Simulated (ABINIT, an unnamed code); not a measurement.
# MoSe2 (P6_3/mmc): G0W0 on several meshes in ABINIT, part 2 of 2

Wanted: mesh dependence of G0W0 for MoSe2 (P6_3/mmc).

ABINIT 10.8.3; PBE and many-body steps on it, plane waves. Known limits of the many-body steps: not at the basis limit; no spin-orbit coupling; coarse k mesh.

So far. Step 4 (6×6×1): The gap on the mesh goes from 0.89 eV to 1.37 eV, a correction of +0.47 eV. Step 5 (Empty states on the mesh, 3×3×1 mesh, 229 bands): On this mesh the gap is 0.893 eV.

The database entry behind the starting cell has ideal inner coordinates that were not refined, so it need not match the best structure at ambient conditions.

### Step 7. 3×3×1

This step: G0W0 on PBE, plane waves, norm-conserving pseudopotentials.

run.abi reads:

```
acell 3*1.0 Angstrom
rprim 
  3.287999999975 0.000000000006 0.000000000000
  -1.643999999993 2.847491527619 0.000000000000
  0.000000000000 0.000000000000 12.900000000000
ntypat 2
znucl 42 34
natom 6
typat 1 1 2 2 2 2
xred 
  0.333333333333 0.666666666667 0.250000000000
  0.666666666667 0.333333333333 0.750000000000
  0.333333333333 0.666666666667 0.625000000000
  0.666666666667 0.333333333333 0.125000000000
  0.333333333333 0.666666666667 0.875000000000
  0.666666666667 0.333333333333 0.375000000000
pp_dirpath "pseudos"
pseudos "Mo.upf, Se.upf"
ecut 48
ngkpt 3 3 1
nshiftk 1
shiftk 0 0 0
kptopt 1
chksymbreak 0
istwfk *1
occopt 1
irdwfk 1
optdriver 4
nband 209
gwcalctyp 0
ecutsigx 48
symsigma 1
nkptgw 2
kptgw 
  0.0000000000 0.0000000000 0.0000000000
  0.3333333333 0.3333333333 0.0000000000
bdgw 
  61 64
  61 64
ecuteps 5.2
irdscr 1
ppmodel 1
indata_prefix "in"
outdata_prefix "out"
tmpdata_prefix "tmp"
```

Command:

```bash
$ OMP_NUM_THREADS=1 mpirun -n 16 abinit run.abi > log
```

Numbers of over 12 decimals in the logs are rounded to 6 here.

Output:

```text
.Version 10.8.3 of ABINIT. v10.8.2 released Aug 2026.

 Symmetries : space group P6_3/m m c (#194); Bravais hP (primitive hexag.)
[... echo of the input left out ...]
== DATASET  1 ==================================================================
-   mpi_nproc: 16, omp_nthreads: 1 (-1 if OMP is not activated)

--- !DatasetInfo
iteration_state: {dtset: 1, }
dimensions: {natom: 6, nkpt: 3, mband: 209, nsppol: 1, nspinor: 1, nspden: 1, mpw: 12966, }
cutoff_energies: {ecut:  48.0, pawecutdg:  -1.0, }
electrons: {nelect:   1.24000000E+02, charge:   0.00000000E+00, occopt:   1.00000000E+00, tsmear:   1.00000000E-02, }

 SIGMA: Calculation of the GW corrections

 Based on a program developped by R.W. Godby, V. Olevano, G. Onida, and L. Reining.
 Incorporated in ABINIT by V. Olevano, G.-M. Rignanese, and M. Torrent.
.Using double precision arithmetic ; gwpc =  8

[... cell and pseudopotentials left out ...]
--------------------------------------------------------------------------------

 ==== K-mesh for the wavefunctions ====
 Number of points in the irreducible wedge :     3
[... list of points left out ...]
 Together with 24 symmetry operations and time-reversal symmetry
 yields     9 points in the full Brillouin Zone.

 ==== Q-mesh for screening function ====
 Number of points in the irreducible wedge :     3
[... list of points left out ...]
 Together with 24 symmetry operations and time-reversal symmetry
 yields     9 points in the full Brillouin Zone.

 vcoul_init : cutoff-mode = AUXILIARY_FUNCTION
 q-points for optical limit:   1
     1)      0.000010    0.000020    0.000030
 setmesh: FFT mesh size selected  =    36x   36x  160
          total number of points  =       207360

 Number of electrons calculated from density =  124.0000; Expected =  124.0000
[...]
number of omega for Sigma on real axis              0
 max omega for Sigma on real axis  [eV]           0.00
 zcut for avoiding poles [eV]                     0.10

 EPSILON^-1 parameters (SCR file):
 dimension of the eps^-1 matrix on file            463
 dimension of the eps^-1 matrix used               463
 number of plane-waves for wavefunctions         12965
 number of bands                                   209
 number of q-points in IBZ                           3
 number of frequencies                               2
 number of real frequencies                          1
 number of imag frequencies                          1

 matrix elements of self-energy operator (all in [eV])

 Perturbative Calculation

--- !SelfEnergy_ee
iteration_state: {dtset: 1, }
kpoint     : [   0.000,    0.000,    0.000, ]
spin       : 1
KS_gap     :    2.414
QP_gap     :    2.883
Delta_QP_KS:    0.468
data: !SigmaeeData |
     Band     E0 <VxcDFT>   SigX SigC(E0)      Z dSigC/dE  Sig(E)    E-E0       E
       61   8.363 -14.845 -17.268   2.178   0.800  -0.250 -15.041  -0.196   8.167
       62   9.239 -16.940 -17.760   1.086   0.784  -0.275 -16.732   0.208   9.447
       63  11.653 -16.438 -11.846  -3.741   0.794  -0.260 -15.762   0.676  12.329
[...]
--- !SelfEnergy_ee
iteration_state: {dtset: 1, }
kpoint     : [   0.333,    0.333,    0.000, ]
spin       : 1
KS_gap     :    1.376
QP_gap     :    1.940
Delta_QP_KS:    0.564
data: !SigmaeeData |
     Band     E0 <VxcDFT>   SigX SigC(E0)      Z dSigC/dE  Sig(E)    E-E0       E
[...]
63  10.132 -17.558 -12.754  -3.806   0.778  -0.285 -16.781   0.777  10.909
       64  10.132 -17.558 -12.754  -3.806   0.778  -0.285 -16.781   0.777  10.909

== END DATASET(S) ==============================================================
================================================================================

 -outvars: echo values of variables after computation  --------
           etotal      0.0000000000E+00
            nband         209
             nkpt           3
          spgroup         194
 [... the other variables as echoed above ...]

 Calculation completed.
```

Numbers from this step:

- G0W0 gap on the points computed: 1.462 eV
- starting gap on the mesh: 0.8933 eV
- k of the valence top: 0, 0, 0
- k of the conduction bottom: 0.3333, 0.3333, 0
- Z at the valence top: 0.784
- Z at the conduction bottom: 0.778
- least direct G0W0 gap on the computed points: 1.939 eV

Against G0W0 in ABINIT (6×6×1 mesh, 209 bands, screening to 141.5 eV, Godby-Needs plasmon pole), the gap moves by +0.095 eV.

### Step 8. Empty states on the mesh, 6×6×2 mesh, 229 bands

This step: DFT, PBE, plane waves, norm-conserving pseudopotentials.

Changes to run.abi since step 7:

```diff
@@ -19,3 +19,3 @@
 ecut 48
-ngkpt 3 3 1
+ngkpt 6 6 2
 nshiftk 1
@@ -24,20 +24,10 @@
 chksymbreak 0
+iscf -2
+irdden 1
 istwfk *1
-occopt 1
-irdwfk 1
-optdriver 4
-nband 209
-gwcalctyp 0
-ecutsigx 48
-symsigma 1
-nkptgw 2
-kptgw 
-  0.0000000000 0.0000000000 0.0000000000
-  0.3333333333 0.3333333333 0.0000000000
-bdgw 
-  61 64
-  61 64
-ecuteps 5.2
-irdscr 1
-ppmodel 1
+nband 229
+nbdbuf 20
+tolwfr 1e-09
+nstep 60
+prtvol 0
 indata_prefix "in"
```

Output:

```text
.Version 10.8.3 of ABINIT. v10.8.2 released Aug 2026.

 Symmetries : space group P6_3/m m c (#194); Bravais hP (primitive hexag.)
[... echo of the input left out ...]
== DATASET  1 ==================================================================
-   mpi_nproc: 16, omp_nthreads: 1 (-1 if OMP is not activated)
-    --> not optimal distribution: autoparal keyword recommended in input file <--

--- !DatasetInfo
iteration_state: {dtset: 1, }
dimensions: {natom: 6, nkpt: 14, mband: 229, nsppol: 1, nspinor: 1, nspden: 1, mpw: 12975, }
[...]
2.43270    2.43860    2.43860    2.45735    2.46073    2.46737    2.47219    2.47356
   2.47356    2.49431    2.51179    2.51179    2.51200    2.51504    2.51505    2.51653
   2.51655    2.54720    2.54748    2.58082    2.59344
 prteigrs : prtvol=0 or 1, do not print more k-points.

== END DATASET(S) ==============================================================
================================================================================

 -outvars: echo values of variables after computation  --------
            nband         229
             nkpt          14
          spgroup         194
 [... the other variables as echoed above ...]

 Calculation completed.
```

This step gave:

```yaml
gap: 0.8933 eV
k_of_the_valence_top: 0, 0, 0
k_of_the_conduction_bottom: 0.3333, 0.3333, 0
least_direct_gap: 1.376 eV
k_points_computed: 14
lowest_point_of_the_top_converged_band_above_the_valence_top: 55.8108 eV
```

On this mesh the gap is 0.893 eV.

### Step 9. Screening, 6×6×2 mesh, 209 bands, screening to 141.5 eV

This step: RPA screening on PBE, plane waves, norm-conserving pseudopotentials.

Changes to run.abi since step 8:

```diff
@@ -24,10 +24,11 @@
 chksymbreak 0
-iscf -2
-irdden 1
 istwfk *1
-nband 229
-nbdbuf 20
-tolwfr 1e-09
-nstep 60
-prtvol 0
+occopt 1
+irdwfk 1
+optdriver 3
+nband 209
+ecuteps 5.2
+inclvkb 2
+awtr 1
+symchi 1
 indata_prefix "in"
```

Output:

```text
.Version 10.8.3 of ABINIT. v10.8.2 released Aug 2026.

 Symmetries : space group P6_3/m m c (#194); Bravais hP (primitive hexag.)
[... echo of the input left out ...]
== DATASET  1 ==================================================================
-   mpi_nproc: 16, omp_nthreads: 1 (-1 if OMP is not activated)

--- !DatasetInfo
iteration_state: {dtset: 1, }
dimensions: {natom: 6, nkpt: 14, mband: 209, nsppol: 1, nspinor: 1, nspden: 1, mpw: 12975, }
cutoff_energies: {ecut:  48.0, pawecutdg:  -1.0, }
[...]
--------------------------------------------------------------------------------
[... chi0 elements left out ...]
 For q-point:  0.000010 0.000020 0.000030
  dielectric constant =  15.6782
  dielectric constant without local fields =  17.4512

  Average fulfillment of the sum rule on Im[epsilon] for q-point    1 :     41.76  [%]
[... wings left out ...]
  q-point number  2        q = ( 0.166667, 0.000000, 0.000000) [r.l.u.]
--------------------------------------------------------------------------------
[... chi0 elements left out ...]
  Average fulfillment of the sum rule on Im[epsilon] for q-point    2 :     42.97  [%]

 [... 12 further q-points ...]
```

This step gave:

```
ε∞ with local fields, on this mesh, along the program's q direction : 15.68
the same without local fields                                       : 17.45
plasma frequency                                                    : 37.62 eV
plane waves in the screening matrix                                 : 463
```

### Step 10. 6×6×2

This step: G0W0 on PBE, plane waves, norm-conserving pseudopotentials.

Changes to run.abi since step 9:

```diff
@@ -27,8 +27,17 @@
 irdwfk 1
-optdriver 3
+optdriver 4
 nband 209
+gwcalctyp 0
+ecutsigx 48
+symsigma 1
+nkptgw 2
+kptgw 
+  0.0000000000 0.0000000000 0.0000000000
+  0.3333333333 0.3333333333 0.0000000000
+bdgw 
+  61 64
+  61 64
 ecuteps 5.2
-inclvkb 2
-awtr 1
-symchi 1
+irdscr 1
+ppmodel 1
 indata_prefix "in"
```

Output:

```text
.Version 10.8.3 of ABINIT. v10.8.2 released Aug 2026.

 Symmetries : space group P6_3/m m c (#194); Bravais hP (primitive hexag.)
[... echo of the input left out ...]
== DATASET  1 ==================================================================
-   mpi_nproc: 16, omp_nthreads: 1 (-1 if OMP is not activated)

--- !DatasetInfo
iteration_state: {dtset: 1, }
dimensions: {natom: 6, nkpt: 14, mband: 209, nsppol: 1, nspinor: 1, nspden: 1, mpw: 12975, }
cutoff_energies: {ecut:  48.0, pawecutdg:  -1.0, }
[...]
Band     E0 <VxcDFT>   SigX SigC(E0)      Z dSigC/dE  Sig(E)    E-E0       E
[...]
63  10.132 -17.561 -13.417  -3.090   0.787  -0.271 -16.731   0.829  10.961
       64  10.132 -17.561 -13.417  -3.090   0.787  -0.271 -16.731   0.829  10.961

== END DATASET(S) ==============================================================
================================================================================

 -outvars: echo values of variables after computation  --------
           etotal      0.0000000000E+00
            nband         209
             nkpt          14
          spgroup         194
 [... the other variables as echoed above ...]

 Calculation completed.
```

This step gave:

| Property | Result |
| --- | --- |
| G0W0 gap on the points computed | 1.403 eV |
| starting gap on the mesh | 0.8933 eV |
| k of the valence top | 0, 0, 0 |
| k of the conduction bottom | 0.3333, 0.3333, 0 |
| least direct G0W0 gap on the computed points | 1.854 eV |

Against G0W0 in ABINIT (6×6×1 mesh, 209 bands, screening to 141.5 eV, Godby-Needs plasmon pole), the gap moves by +0.036 eV.

### Step 11. Side by side

```
  run   mesh  bands  screening cutoff (eV)  DFT gap (eV)  gap on the mesh (eV)  direct (eV)  ε∞ used
6×6×1  6×6×1    209                  141.5         0.893                 1.367        1.819    15.76
3×3×1  3×3×1    209                  141.5         0.893                 1.462        1.939    18.58
6×6×2  6×6×2    209                  141.5         0.893                 1.403        1.854    15.68
```

### Step 12. What came out

- 6×6×1: 1.367 eV
- 3×3×1: 1.462 eV
- 6×6×2: 1.403 eV
- known limits: not at the basis limit; no spin-orbit coupling; coarse k mesh

In words: 3×3×1: +0.095 eV against 6×6×1. 6×6×2: +0.036 eV against 6×6×1. Bands and cutoff are finite, so the gap is not at the basis limit. The miss can reach some tenths of an eV and take either sign; the mesh is an error of its own. In the G0W0 runs levels were corrected at 2 k points alone, so a gap called «on the mesh» is the least over those, and an edge elsewhere would be missed. The 6×6×1 mesh is coarse for this cell, which bears on the long-range parts of exchange and screening. The many-body steps are scalar-relativistic: spin-orbit coupling is not in them.

[Paths, hosts, dates, memory and timing lines, banners, echoed tables and standing remarks are left out of the program output.]

[Logs are printed without paths, hosts, clocks, repeated set-up lines and the standing remarks that a program may print on its own settings, such as how far it seeks lower states.]

[Runs of the session that timed out or met a known fault of the program may be left out.]

[Hosts, paths, dates, database ids (printed as entryN), source tags and the programs' standing remarks are cut or masked in the printed files.]

[G0W0 gaps are taken among the corrected bands and points alone; a level outside them can change the order at an edge.]

[Where the unnamed code stands beside ABINIT at settings called matched, ABINIT's density can come from a denser mesh and the files from another edition; pairs whose starting gaps differed by over 0.03 eV were left out, so agreement reads better than it is.]
